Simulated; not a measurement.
# Ge_Zn in ZnO (P6_3mc), charge −1

How does the lattice of ZnO (P6_3mc) respond to Ge_Zn at charge −1, and which states lie at the filling edge? The model is a cell of 72 host atoms with 1 Zn taken out and 1 Ge put in.

Calculated with an electronic-structure code; plane-wave PAW DFT, r2SCAN; relaxation and single points of a defect supercell at fixed charge in a uniform background.

**1. The structure**

The cell holds 72 atoms: 35 Zn, 36 O and 1 Ge. Cell: a = 9.705 Å, b = 9.705 Å, c = 10.424 Å, α = 90.0°, β = 90.0°, γ = 120.0°. It derives from ZnO (space group P6_3mc). Nearest the centre at fractional (0.444, 0.556, 0.500): Ge38 at 0.00 Å, O11 at 1.97 Å, O43 at 1.97 Å, O35 at 1.97 Å, O40 at 1.98 Å, Zn9 at 3.21 Å, Zn41 at 3.21 Å, Zn13 at 3.21 Å. The cell carries charge −1.

Coordinates:

```xyz
72
Lattice="9.7047 0.0000 0.0000 -4.8523 8.4045 0.0000 0.0000 0.0000 10.4244" Properties=species:S:1:pos:R:3 pbc="T T T"
Zn    1.6174    0.9338    2.6083
Zn    0.0000    1.8677    0.0022
O     1.6174    0.9338    4.5862
O     0.0000    1.8677    1.9801
Zn    1.6174    0.9338    7.8205
Zn    0.0000    1.8677    5.2144
O     1.6174    0.9338    9.7984
O     0.0000    1.8677    7.1923
Zn    0.0000    3.7353    2.6083
Zn   -1.6174    4.6692    0.0022
O     0.0000    3.7353    4.5862
O    -1.6174    4.6692    1.9801
Zn    0.0000    3.7353    7.8205
Zn   -1.6174    4.6692    5.2144
O     0.0000    3.7353    9.7984
O    -1.6174    4.6692    7.1923
Zn   -1.6174    6.5368    2.6083
Zn   -3.2349    7.4707    0.0022
O    -1.6174    6.5368    4.5862
O    -3.2349    7.4707    1.9801
Zn   -1.6174    6.5368    7.8205
Zn   -3.2349    7.4707    5.2144
O    -1.6174    6.5368    9.7984
O    -3.2349    7.4707    7.1923
Zn    4.8523    0.9338    2.6083
Zn    3.2349    1.8677    0.0022
O     4.8523    0.9338    4.5862
O     3.2349    1.8677    1.9801
Zn    4.8523    0.9338    7.8205
Zn    3.2349    1.8677    5.2144
O     4.8523    0.9338    9.7984
O     3.2349    1.8677    7.1923
Zn    3.2349    3.7353    2.6083
Zn    1.6174    4.6692    0.0022
O     3.2349    3.7353    4.5862
O     1.6174    4.6692    1.9801
Zn    3.2349    3.7353    7.8205
Ge    1.6174    4.6692    5.2144
O     3.2349    3.7353    9.7984
O     1.6174    4.6692    7.1923
Zn    1.6174    6.5368    2.6083
Zn    0.0000    7.4707    0.0022
O     1.6174    6.5368    4.5862
O     0.0000    7.4707    1.9801
Zn    1.6174    6.5368    7.8205
Zn    0.0000    7.4707    5.2144
O     1.6174    6.5368    9.7984
O     0.0000    7.4707    7.1923
Zn    8.0872    0.9338    2.6083
Zn    6.4698    1.8677    0.0022
O     8.0872    0.9338    4.5862
O     6.4698    1.8677    1.9801
Zn    8.0872    0.9338    7.8205
Zn    6.4698    1.8677    5.2144
O     8.0872    0.9338    9.7984
O     6.4698    1.8677    7.1923
Zn    6.4698    3.7353    2.6083
Zn    4.8523    4.6692    0.0022
O     6.4698    3.7353    4.5862
O     4.8523    4.6692    1.9801
Zn    6.4698    3.7353    7.8205
Zn    4.8523    4.6692    5.2144
O     6.4698    3.7353    9.7984
O     4.8523    4.6692    7.1923
Zn    4.8523    6.5368    2.6083
Zn    3.2349    7.4707    0.0022
O     4.8523    6.5368    4.5862
O     3.2349    7.4707    1.9801
Zn    4.8523    6.5368    7.8205
Zn    3.2349    7.4707    5.2144
O     4.8523    6.5368    9.7984
O     3.2349    7.4707    7.1923
```

The host's dielectric constants go in as inputs: (5.30, 5.30, 5.34) for the electrons alone, (10.07, 10.07, 10.93) with the ions, from a response run on this crystal (DFPT, PBEsol) at that run's own cell.

The cell's shortest repeat is 9.7 Å.

Spin is on, and the cell's moment is fixed at 1 μB.

**2. Relaxation, r2SCAN**

Each atom starts 0.05 Å or so off its site in a random direction: a symmetric start keeps its symmetry, and would miss off-centre moves and Jahn–Teller distortions. Forces are taken at one point at (¼, ¼, ¼). The cell holds 1 electron more than the neutral one, with a uniform background that keeps it neutral on the whole. The electron count is odd, so at least one spin is unpaired; this run locks the moment at 1 μB.

The input, qm1_M1.relax/input.yaml:

```yaml
crystal:
  lattice:
    - [3.23489549, 0.0, 0.0]
    - [-1.61744775, 2.80150168, 0.0]
    - [0.0, 0.0, 5.2122085]
  atoms:
    - { symbol: Zn, position: [0.66666667, 0.33333333, 0.50041752] }
    - { symbol: Zn, position: [0.33333333, 0.66666667, 0.00041752] }
    - { symbol: O, position: [0.66666667, 0.33333333, 0.87989248] }
    - { symbol: O, position: [0.33333333, 0.66666667, 0.37989248] }
  supercell: [3, 3, 2]
  defects: [{ substitution: { at: 37, symbol: Ge } }]
total_charge: -1
basis:
  ecutwfc: 500
  xc_grid: 2
hamiltonian:
  xc: r2scan
  pseudopotentials: { kind: paw, paw: { folder: soft_1 } }
kpoints:
  mp_grid: { grid: [1, 1, 1], shift: [0.25, 0.25, 0.25] }
magnetization:
  spin_polarized: true
  initial_magnetization: 1
  spin_locking: { lock_magnetization: hard }
scf:
  occupations: { method: fixed }
  max_iter: 100
output:
  forces: true
  charged_corrections: { epsilon: [5.3, 5.3, 5.34], static_epsilon: [10.07, 10.07, 10.93] }
relax:
  f_tol: 0.02
  max_steps: 80
  random_displacement: { amplitude: 0.05, seed: 724 }
checkpoint:
  write: "../qm1_M1.relax.run"
  compress: false
  write_wavefunctions: true
  write_every: 100000
```

Started as:

```
$ dft run input.yaml --threads 4 --pin off --max-ram 15073MiB --backend cpu --events-out ev --progress --plain --runs-dir out
```

Numbers of over 12 decimals in the logs are rounded to 6 here.

Output:

```text
[... repeated set-up lines and file paths are left out, and long positions are rounded to six places ...]
Warning: This run holds its total moment fixed (magnetization.spin_locking.lock_magnetization: hard) and mixes its density by anderson or broyden (scf.mixing.algorithm, typed or taken by auto). [...]
Engine: dft, aarch64-unknown-linux-gnu
Pseudopotentials: kind: paw
Pseudopotential: Zn, paw, valence charge 12, recommended cutoff 500 eV (meta_gga), soft_1/Zn.paw
Pseudopotential: O, paw, valence charge 6, recommended cutoff 500 eV (meta_gga), soft_1/O.paw
Pseudopotential: Ge, paw, valence charge 14, recommended cutoff 500 eV (meta_gga), soft_1/Ge.paw
Functional definition: r2SCAN
  parameter k0 = 0.174
  parameter k1 = 0.065
  parameter a1 = 4.9479
  exchange = r2scan_x(k0 = k0, k1 = k1, a1 = a1)
  correlation = r2scan_c
Crystal: 72 atoms, lattice volume = 850.248 Å³
Basis set: ecut = 500 eV, 21561 PW (Γ), exchange–correlation on 144×144×160 points (8 copies of the dense FFT grid, shifted against one another)
Bands: 398, of which v1, the nominal top of the filled ones, is band 326 counted from 1 (325 counted from 0)
Symmetry: 1 space group operations
k-points: 1
Non-local potential: Zn, projectors of the file, l = 0: 2, l = 1: 2, l = 2: 3, l = 3: 1
Non-local potential: O, projectors of the file, l = 0: 2, l = 1: 2, l = 2: 1
Non-local potential: Ge, projectors of the file, l = 0: 2, l = 1: 2, l = 2: 3, l = 3: 1
PAW form: soft (Blöchl's): semilocal exchange-correlation on the pseudo side does not see the compensation charge
PAW frozen core: Zn, regenerated for the run's functional (the file was generated under x = pbe(κ = 0.804, μ = 0.219515), c = pbe(β = 0.066725))
PAW frozen core: O, regenerated for the run's functional (the file was generated under x = pbe(κ = 0.804, μ = 0.219515), c = pbe(β = 0.066725))
PAW frozen core: Ge, regenerated for the run's functional (the file was generated under x = pbe(κ = 0.804, μ = 0.219515), c = pbe(β = 0.066725))
PAW one-centre angular grid: Zn, 590 points (default); XC on 160 Gauss nodes
PAW one-centre angular grid: O, 302 points (default); XC on 160 Gauss nodes
PAW one-centre angular grid: Ge, 590 points (default); XC on 160 Gauss nodes
Initial density: superposition of atomic densities (chi_scale 0.1, normalization cell, long waves kept (reshape's long-wave potential 0.17 eV rms))
Starting moments: Σ|m| = 1 μB on 72 of 72 sites
Initial wavefunctions: pseudopotential atomic-orbital guess
Functional: x = r2scan, c = r2scan; τ floored in thin density (d = 2e-4 eV/Å³)
SCF iter   1: F=—  HF=-141196.685197 eV  |F-HF|=—  |Δ(HF+E_count)|=         —  Δρ=5.95e-2 (↑5.68e-2 ↓5.95e-2)  dr2=6.33e1  dr2_τ=3.95e-1  dr2_m=3.56e-2  M=1.000 μB ∫|m|=1.027 μB  β_m=1.20  ethr=3.10e-3  ⟨swp⟩=4.0  Hψ=2896  notcnv=0  defer=140
preconditioner: auto → Resta (q_TF=auto, 2.610 Å⁻¹)  ε∞=5.6  [insulator: Δε(μ)=0.292 eV  Ē_g=15.085 eV  n_scr=242 (ndim 8)  ℏωp=32.5 eV  f_vac=0.000  ε∞_Penn≈5.6]
spin=Collinear: Resta preconditioning applied to the charge; magnetization (m = ρ↑ − ρ↓) channel mixes plain (no charge-response kernel on spin).
SCF iter   2: F=—  HF=-141183.898497 eV  |F-HF|=—  |Δ(HF+E_count)|=    1.28e1  Δρ=3.09e-2 (↑3.09e-2 ↓3.06e-2)  dr2=1.99e1  dr2_τ=8.49e-2  dr2_m=1.40e-3  M=1.000 μB ∫|m|=1.102 μB  β_m=1.20  ethr=3.10e-3  ⟨swp⟩=2.0  Hψ=1443  notcnv=0  defer=139  κ⁻¹=1.0e0(r=1)
SCF iter   3: F=—  HF=-141181.832330 eV  |F-HF|=—  |Δ(HF+E_count)|=    2.07e0  Δρ=8.96e-3 (↑8.68e-3 ↓8.96e-3)  dr2=2.46e0  dr2_τ=1.59e-2  dr2_m=3.26e-3  M=1.000 μB ∫|m|=1.147 μB  β_m=1.20  ethr=3.06e-3  ⟨swp⟩=2.5  Hψ=1154  notcnv=0  defer=139  κ⁻¹=1.8e-2(r=2)
SCF iter   4: F=—  HF=-141181.468156 eV  |F-HF|=—  |Δ(HF+E_count)|=   3.64e-1  Δρ=4.16e-3 (↑4.09e-3 ↓4.16e-3)  dr2=4.23e-1  dr2_τ=5.27e-3  dr2_m=1.35e-3  M=1.000 μB ∫|m|=1.106 μB  β_m=1.20  ethr=3.77e-4  ⟨swp⟩=2.0  Hψ=1479  notcnv=0  defer=141  κ⁻¹=7.5e-3(r=3)
SCF iter   5: F=—  HF=-141181.740716 eV  |F-HF|=—  |Δ(HF+E_count)|=   2.73e-1  Δρ=3.44e-3 (↑3.44e-3 ↓3.32e-3)  dr2=1.71e-1  dr2_τ=1.37e-3  dr2_m=3.45e-4  M=1.000 μB ∫|m|=1.103 μB  β_m=1.20  ethr=6.50e-5  ⟨swp⟩=2.0  Hψ=1269  notcnv=0  defer=141  κ⁻¹=8.4e-4(r=4)
SCF iter   6: F=—  HF=-141181.831406 eV  |F-HF|=—  |Δ(HF+E_count)|=   9.07e-2  Δρ=1.07e-3 (↑8.65e-4 ↓1.07e-3)  dr2=2.24e-2  dr2_τ=1.78e-4  dr2_m=3.39e-4  M=1.000 μB ∫|m|=1.117 μB  β_m=1.20  ethr=2.63e-5  ⟨swp⟩=2.5  Hψ=1278  notcnv=0  defer=141  κ⁻¹=2.3e-4(r=5)
SCF iter   7: F=—  HF=-141181.821946 eV  |F-HF|=—  |Δ(HF+E_count)|=   9.46e-3  Δρ=5.24e-4 (↑5.24e-4 ↓4.57e-4)  dr2=5.14e-3  dr2_τ=3.88e-5  dr2_m=6.49e-5  M=1.000 μB ∫|m|=1.115 μB  β_m=1.20  ethr=3.44e-6  ⟨swp⟩=2.5  Hψ=1271  notcnv=0  defer=141  κ⁻¹=9.7e-5(r=6)
SCF iter   8: F=—  HF=-141181.822449 eV  |F-HF|=—  |Δ(HF+E_count)|=   5.03e-4  Δρ=2.89e-4 (↑2.89e-4 ↓2.83e-4)  dr2=1.02e-3  dr2_τ=1.19e-5  dr2_m=4.49e-6  M=1.000 μB ∫|m|=1.114 μB  β_m=1.20  ethr=7.89e-7  ⟨swp⟩=2.0  Hψ=1340  notcnv=0  defer=141  κ⁻¹=1.1e-5(r=7)
SCF iter   9: F=—  HF=-141181.827431 eV  |F-HF|=—  |Δ(HF+E_count)|=   4.98e-3  Δρ=2.53e-4 (↑2.48e-4 ↓2.53e-4)  dr2=8.65e-4  dr2_τ=3.26e-6  dr2_m=9.45e-7  M=1.000 μB ∫|m|=1.113 μB  β_m=1.20  ethr=1.56e-7  ⟨swp⟩=2.0  Hψ=1310  notcnv=0  defer=141  κ⁻¹=3.1e-6(r=8)
SCF iter  10: F=—  HF=-141181.827828 eV  |F-HF|=—  |Δ(HF+E_count)|=   3.97e-4  Δρ=1.13e-4 (↑1.10e-4 ↓1.13e-4)  dr2=2.07e-4  dr2_τ=1.06e-6  dr2_m=2.96e-7  M=1.000 μB ∫|m|=1.113 μB  β_m=1.20  ethr=1.33e-7  ⟨swp⟩=2.0  Hψ=1010  notcnv=0  defer=141  κ⁻¹=7.1e-7(r=8)
SCF iter  11: F=—  HF=-141181.827788 eV  |F-HF|=—  |Δ(HF+E_count)|=   4.05e-5  Δρ=3.94e-5 (↑3.89e-5 ↓3.94e-5)  dr2=3.00e-5  dr2_τ=4.92e-7  dr2_m=3.49e-7  M=1.000 μB ∫|m|=1.113 μB  β_m=1.20  ethr=3.18e-8  ⟨swp⟩=2.5  Hψ=1271  notcnv=0  defer=141  κ⁻¹=4.1e-6(r=8)
SCF iter  12: F=—  HF=-141181.827788 eV  |F-HF|=—  |Δ(HF+E_count)|=   2.18e-7  Δρ=2.19e-5 (↑2.19e-5 ↓1.92e-5)  dr2=5.11e-6  dr2_τ=4.93e-8  dr2_m=1.62e-7  M=1.000 μB ∫|m|=1.113 μB  β_m=1.20  ethr=1.54e-9  ⟨swp⟩=3.5  Hψ=2097  notcnv=0  κ⁻¹=9.1e-6(r=8)
SCF iter  13: F=-141181.827791 eV  HF=-141181.827790 eV  |F-HF|=1.21e-6  |Δ(HF+E_count)|=   2.19e-6  Δρ=8.49e-6 (↑7.92e-6 ↓8.49e-6)  dr2=1.10e-6  dr2_τ=1.37e-8  dr2_m=1.36e-8  M=1.000 μB ∫|m|=1.113 μB  ethr=7.85e-10  ⟨swp⟩=3.0  Hψ=2059  notcnv=0
SCF 1 converged in 13 iterations: F = -141181.827791 eV  dr2 = 1.10e-6
  greatest PAW one-centre occupation: 0.998 electrons in one spin orbital (limit 2), on the Ge atom at site 37 (counted from 0), in its partial waves of l = 2
[...]
relax step  10: F+E_penalty+E_count = -141183.39396215 eV  Δ(F+E_penalty+E_count) = -4.844e-3 eV  max|allowed force component| = 1.580e-1 eV/Å  Δτ_max = 0.0690 Å  (7 SCF iters, dr2 threshold 1.48e-5 eV, accepted)
relax step  11: F+E_penalty+E_count = -141183.40151584 eV  Δ(F+E_penalty+E_count) = -7.554e-3 eV  max|allowed force component| = 1.320e-2 eV/Å  Δτ_max = 0.0400 Å  (7 SCF iters, dr2 threshold 8.69e-6 eV, accepted)
iter 1 solved again at ethr=1.61e-10 eV; its pass at ethr=3.10e-3 eV (dr2=1.05e-6 eV) is discarded
SCF iter   1: F=—  HF=-141183.401516 eV  |F-HF|=—  |Δ(HF+E_count)|=         —  Δρ=6.91e-6 (↑6.91e-6 ↓6.80e-6)  dr2=1.04e-6  dr2_τ=7.16e-9  dr2_m=2.81e-8  M=1.000 μB ∫|m|=1.059 μB  β_m=1.20  ethr=1.61e-10  ⟨swp⟩=1.0  Hψ=2020  notcnv=0  defer=134
SCF iter   2: F=—  HF=-141183.401516 eV  |F-HF|=—  |Δ(HF+E_count)|=   2.77e-7  Δρ=4.86e-6 (↑4.86e-6 ↓4.86e-6)  dr2=6.26e-7  dr2_τ=3.98e-9  dr2_m=1.17e-9  M=1.000 μB ∫|m|=1.059 μB  β_m=1.20  ethr=1.60e-10  ⟨swp⟩=2.0  Hψ=1233  notcnv=0  defer=134  κ⁻¹=1.0e0(r=1)
SCF iter   3: F=—  HF=-141183.401516 eV  |F-HF|=—  |Δ(HF+E_count)|=   3.03e-7  Δρ=2.12e-6 (↑2.03e-6 ↓2.12e-6)  dr2=1.48e-7  dr2_τ=7.06e-10  dr2_m=5.20e-9  M=1.000 μB ∫|m|=1.059 μB  β_m=1.20  ethr=9.62e-11  ⟨swp⟩=2.0  Hψ=1313  notcnv=0  defer=134  κ⁻¹=1.9e-1(r=2)
SCF iter   4: F=-141183.401516 eV  HF=-141183.401516 eV  |F-HF|=1.01e-8  |Δ(HF+E_count)|=   5.17e-8  Δρ=1.19e-6 (↑1.19e-6 ↓1.15e-6)  dr2=4.31e-8  dr2_τ=2.40e-10  dr2_m=1.01e-10  M=1.000 μB ∫|m|=1.059 μB  ethr=1.54e-11  ⟨swp⟩=4.0  Hψ=2108  notcnv=0
SCF 12 converged in 4 iterations: F = -141183.401516 eV  dr2 = 4.31e-8
relax step  12: F+E_penalty+E_count = -141183.40151613 eV  Δ(F+E_penalty+E_count) = -2.895e-7 eV  max|allowed force component| = 1.329e-2 eV/Å  Δτ_max = 0.0000 Å  (4 SCF iters, accepted)
NSCF: frozen V_eff on 1 k-points
the band table was solved once a step of the walk had ended and its energy, with any forces and stress, was formed, with the checks that follow a solve (3089 applications of the Hamiltonian). They found nothing against the state; [...]
iter 1 solved again at ethr=6.58e-12 eV; its pass at ethr=3.10e-3 eV (dr2=4.28e-8 eV) is discarded
SCF iter   1: F=—  HF=-141183.401516 eV  |F-HF|=—  |Δ(HF+E_count)|=         —  Δρ=1.19e-6 (↑1.19e-6 ↓1.15e-6)  dr2=4.31e-8  dr2_τ=2.40e-10  dr2_m=1.00e-10  M=1.000 μB ∫|m|=1.059 μB  β_m=1.20  ethr=6.58e-12  ⟨swp⟩=2.0  Hψ=2850  notcnv=0
SCF iter   2: F=-141183.401516 eV  HF=-141183.401516 eV  |F-HF|=4.86e-9  |Δ(HF+E_count)|=   1.34e-9  Δρ=8.45e-7 (↑8.43e-7 ↓8.45e-7)  dr2=2.73e-8  dr2_τ=1.22e-10  dr2_m=5.80e-12  M=1.000 μB ∫|m|=1.059 μB  ethr=6.58e-12  ⟨swp⟩=2.0  Hψ=1455  notcnv=0
SCF 13 converged in 2 iterations: F = -141183.401516 eV  dr2 = 2.73e-8
NSCF: frozen V_eff on 1 k-points
the band table was solved once a step of the walk had ended and its energy, with any forces and stress, was formed, with the checks that follow a solve (2235 applications of the Hamiltonian). They found nothing against the state; [...]
SCF converged after 2 iterations
Stability not checked: this state was not tested for a lower state beside it, because the mixer in use, unlike msr1, does not test its closes by its own steps (another_mixer; see scf.mixing.algorithm and scf.lower_state_search)
Magnetization: 1.0000 μB (326.0000 up, 325.0000 down)
Absolute magnetization: 1.0710 μB (∫|ρ↑−ρ↓|, with the PAW one-centre terms)
Spin contamination: 0.0003 ħ² per cell (⟨S²⟩ above its minimum at these occupations)
Per-site moments (μB) at R_I (Å): [(0.00220627, 0.806086), (0.00243799, 0.812761), (0.00771423, 0.812226), [... 69 left out ...]
Free energy (F): -141183.401516 eV
Harris-Foulkes:  -141183.401516 eV  (|F-HF|=4.86e-9)
Internal energy: -141183.401516 eV  (E = F + TS)
E sigma→0 (E₀):  -141183.401516 eV
Fermi energy:    9.649348 (↑ 9.649348, ↓ 7.917703) eV
--- Per-component energies (eV) ---
  E_band       = 715.976808
  E_kinetic    = 11306.276624
  E_local      = -80040.098811  (includes V_loc(G=0)·N_el)
  E_nonlocal   = 31201.313495
  E_hartree    = 30384.219130
  E_xc         = -5053.566235
  E_vxc        = -5521.129806  (∫ρ·V_xc dr)
  E_paw        = -75111.434333  (= ΣΔE_a)
  E_vpaw       = -17324.041792  (= ΣTr[D̂ρ^β])
  E_aug_tail   = 0.011686  (compensation charges beyond the density's cutoff)
  E_vtau       = 325.207997  (kinetic-family band-sum trace: ∫τ·v_τ [+ j·A + Jᵃ·Aᵃ] dr)
  E_ewald      = -53861.495840
  E_core_change = -8.627231  (= ΣΔE_core)
  E_smearing   = -0.000000  (= −TS)
  E_closure    = 0.000000  (closes the sum)
  E_deformation_potential = -14.228583  (in the stress; not in F)
  Σ components = -141183.401516   (vs F -141183.401516, Δ=0.00e0)
--- Forces (eV/Å), atoms counted from 1 ---
  atom   1  Zn    -0.00066575     0.00083670     0.00226753
  atom   2  Zn     0.00083482     0.00030311     0.00175189
  [... 6 atoms left out ...]
  atom   9  Zn    -0.00540857     0.00008695     0.00228323
  [... 1 atom left out ...]
  atom  11  O     -0.00669528     0.00015302    -0.00610984
  [... 1 atom left out ...]
  atom  13  Zn     0.00137363     0.00390137    -0.00305968
  [... 19 atoms left out ...]
  atom  33  Zn     0.01326686    -0.01049803    -0.00233693
  [... 1 atom left out ...]
  atom  35  O      0.01034775    -0.00389388     0.00551424
  [... 2 atoms left out ...]
  atom  38  Ge    -0.01142073     0.01034745    -0.00098973
  [... 1 atom left out ...]
  atom  40  O      0.00382908    -0.00443825     0.01322019
  atom  41  Zn    -0.00263986     0.00515949     0.00131210
  [... 1 atom left out ...]
  atom  43  O     -0.00277911     0.00029229    -0.01325261
  [... 1 atom left out ...]
  atom  45  Zn    -0.00229513    -0.00481325    -0.00241096
  [... 27 atoms left out ...]
  max |Σ_I F_I| component: 2.83e-3 eV/Å
--- Charged-cell corrections in eV (Makov–Payne, q = -1.000 e, ε = [10.070, 10.070, 10.930]) ---
  F (periodic)     = -141183.401516  (uncorrected; the corrections below are reported, never added to it)
  E_corr1          = +0.209311  (monopole, q²α_M/2ε̄L, of the cell on which ε is isotropic)
  F Makov-Payne    = -141183.192205  (F + E_corr1; no measured alignment; for a localised charge, not one spread in a band: unchecked)
  no potential alignment in this run, which stands beside a crystal: run the host's input off dft write-host-input, and read the two finished runs by dft place-levels (neither reads a slab, a wire or a sheet, whose cell leaves a vacuum)
--- Band table (eV) ---
  k-point 0 ↑: bands = ["-16.9098", "-16.9015", "-16.7618", "-16.7473", [... 390 left out ...] "17.6681", "17.7737", "17.8164", "17.8823"]
  k-point 0 ↓: bands = ["-16.9056", "-16.8968", "-16.7571", "-16.7434", [... 390 left out ...] "17.7009", "17.8046", "17.8502", "17.9142"]
--- Relaxed structure (12 steps of the walk, 12 accepted, 0 SCFs on fresh bases) ---
  F+E_penalty+E_count = -141183.40151613 eV   max|allowed force component| = 1.329e-2 eV/Å
  atoms:
    - { symbol: Zn, position: [0.222737, 0.112422, 0.249765] }
    - { symbol: Zn, position: [0.108752, 0.222336, 0.003080] }
    [... 6 atoms left out ...]
    - { symbol: Zn, position: [0.222871, 0.446777, 0.252560] }
    [... 1 atom left out ...]
    - { symbol: O, position: [0.240019, 0.457351, 0.448805] }
    [... 1 atom left out ...]
    - { symbol: Zn, position: [0.213479, 0.443925, 0.756242] }
    [... 19 atoms left out ...]
    - { symbol: Zn, position: [0.558163, 0.440896, 0.240624] }
    [... 1 atom left out ...]
    - { symbol: O, position: [0.609542, 0.389834, 0.401607] }
    [... 2 atoms left out ...]
    - { symbol: Ge, position: [0.456146, 0.542853, 0.504914] }
    [... 1 atom left out ...]
    - { symbol: O, position: [0.435345, 0.563804, 0.688477] }
    - { symbol: Zn, position: [0.552390, 0.776400, 0.252310] }
    [... 1 atom left out ...]
    - { symbol: O, position: [0.542010, 0.758986, 0.448647] }
    [... 1 atom left out ...]
    - { symbol: Zn, position: [0.555532, 0.785703, 0.756249] }
    [... 27 atoms left out ...]
```

Run time: 14 min. Hardware: 4 threads of Arm Neoverse V1, shared host; peak memory 5.2 GiB; 55 min of CPU time.

Relaxation path:

| step | energy less that of the first step (eV) | largest force component (eV/Å) |
| --- | --- | --- |
| 1 | 0.0000 | 1.1682 |
| 2 | -0.7478 | 0.7279 |
| 3 | -1.3130 | 0.3717 |
| 4 | -1.3975 | 0.5577 |
| 5 | -1.4300 | 0.1934 |
| 6 | -1.4533 | 0.4004 |
| 7 | -1.4808 | 0.2472 |
| 8 | -1.5253 | 0.3498 |
| 9 | -1.5613 | 0.2065 |
| 10 | -1.5662 | 0.1580 |
| 11 | -1.5737 | 0.0132 |
| 12 | -1.5737 | 0.0133 |

The atoms that moved most (Å, from the sites as typed, ahead of the random displacement, the mean shift of all atoms taken out):

```
atom      dx      dy      dz  length
 O35   0.787  -0.454  -0.401   0.994
Ge38   0.174  -0.102   0.047   0.207
 O27   0.102  -0.164   0.030   0.195
 O59   0.191  -0.006   0.028   0.193
 O43  -0.042  -0.153   0.089   0.182
 O11   0.109   0.113   0.091   0.181
 O40  -0.130   0.074  -0.017   0.150
 O60   0.032   0.047  -0.101   0.116
```

The largest force component ends at 0.0133 eV/Å, within the tolerance of 0.02 eV/Å. The energy fell by 1.57 eV, counted from the randomly displaced start.

Neighbours of Ge38 at the end:

```csv
atom,distance (Å)
O11,1.921
O43,1.921
O40,1.945
O35,2.791
Zn37,2.986
Zn30,3.144
Zn62,3.145
Zn6,3.225
Zn70,3.227
Zn33,3.245
O36,3.265
```

Among the bonds that opened: O35–Ge38 1.97 to 2.79 Å.

(Continued in part 2 of 2.)

[Logs are printed without paths, hosts, clocks, repeated set-up lines and the standing remarks that a program may print on its own settings, such as how far it seeks lower states.]

[Hosts, paths, dates, database ids (printed as entryN), source tags and the programs' standing remarks are cut or masked in the printed files.]

[A defect's name tells the site on which it was built; relaxed atoms can leave that site.]

[For some hosts the program warned that the k-mesh of the response run may be too coarse for force constants and the static dielectric constant; such warnings are not shown here.]
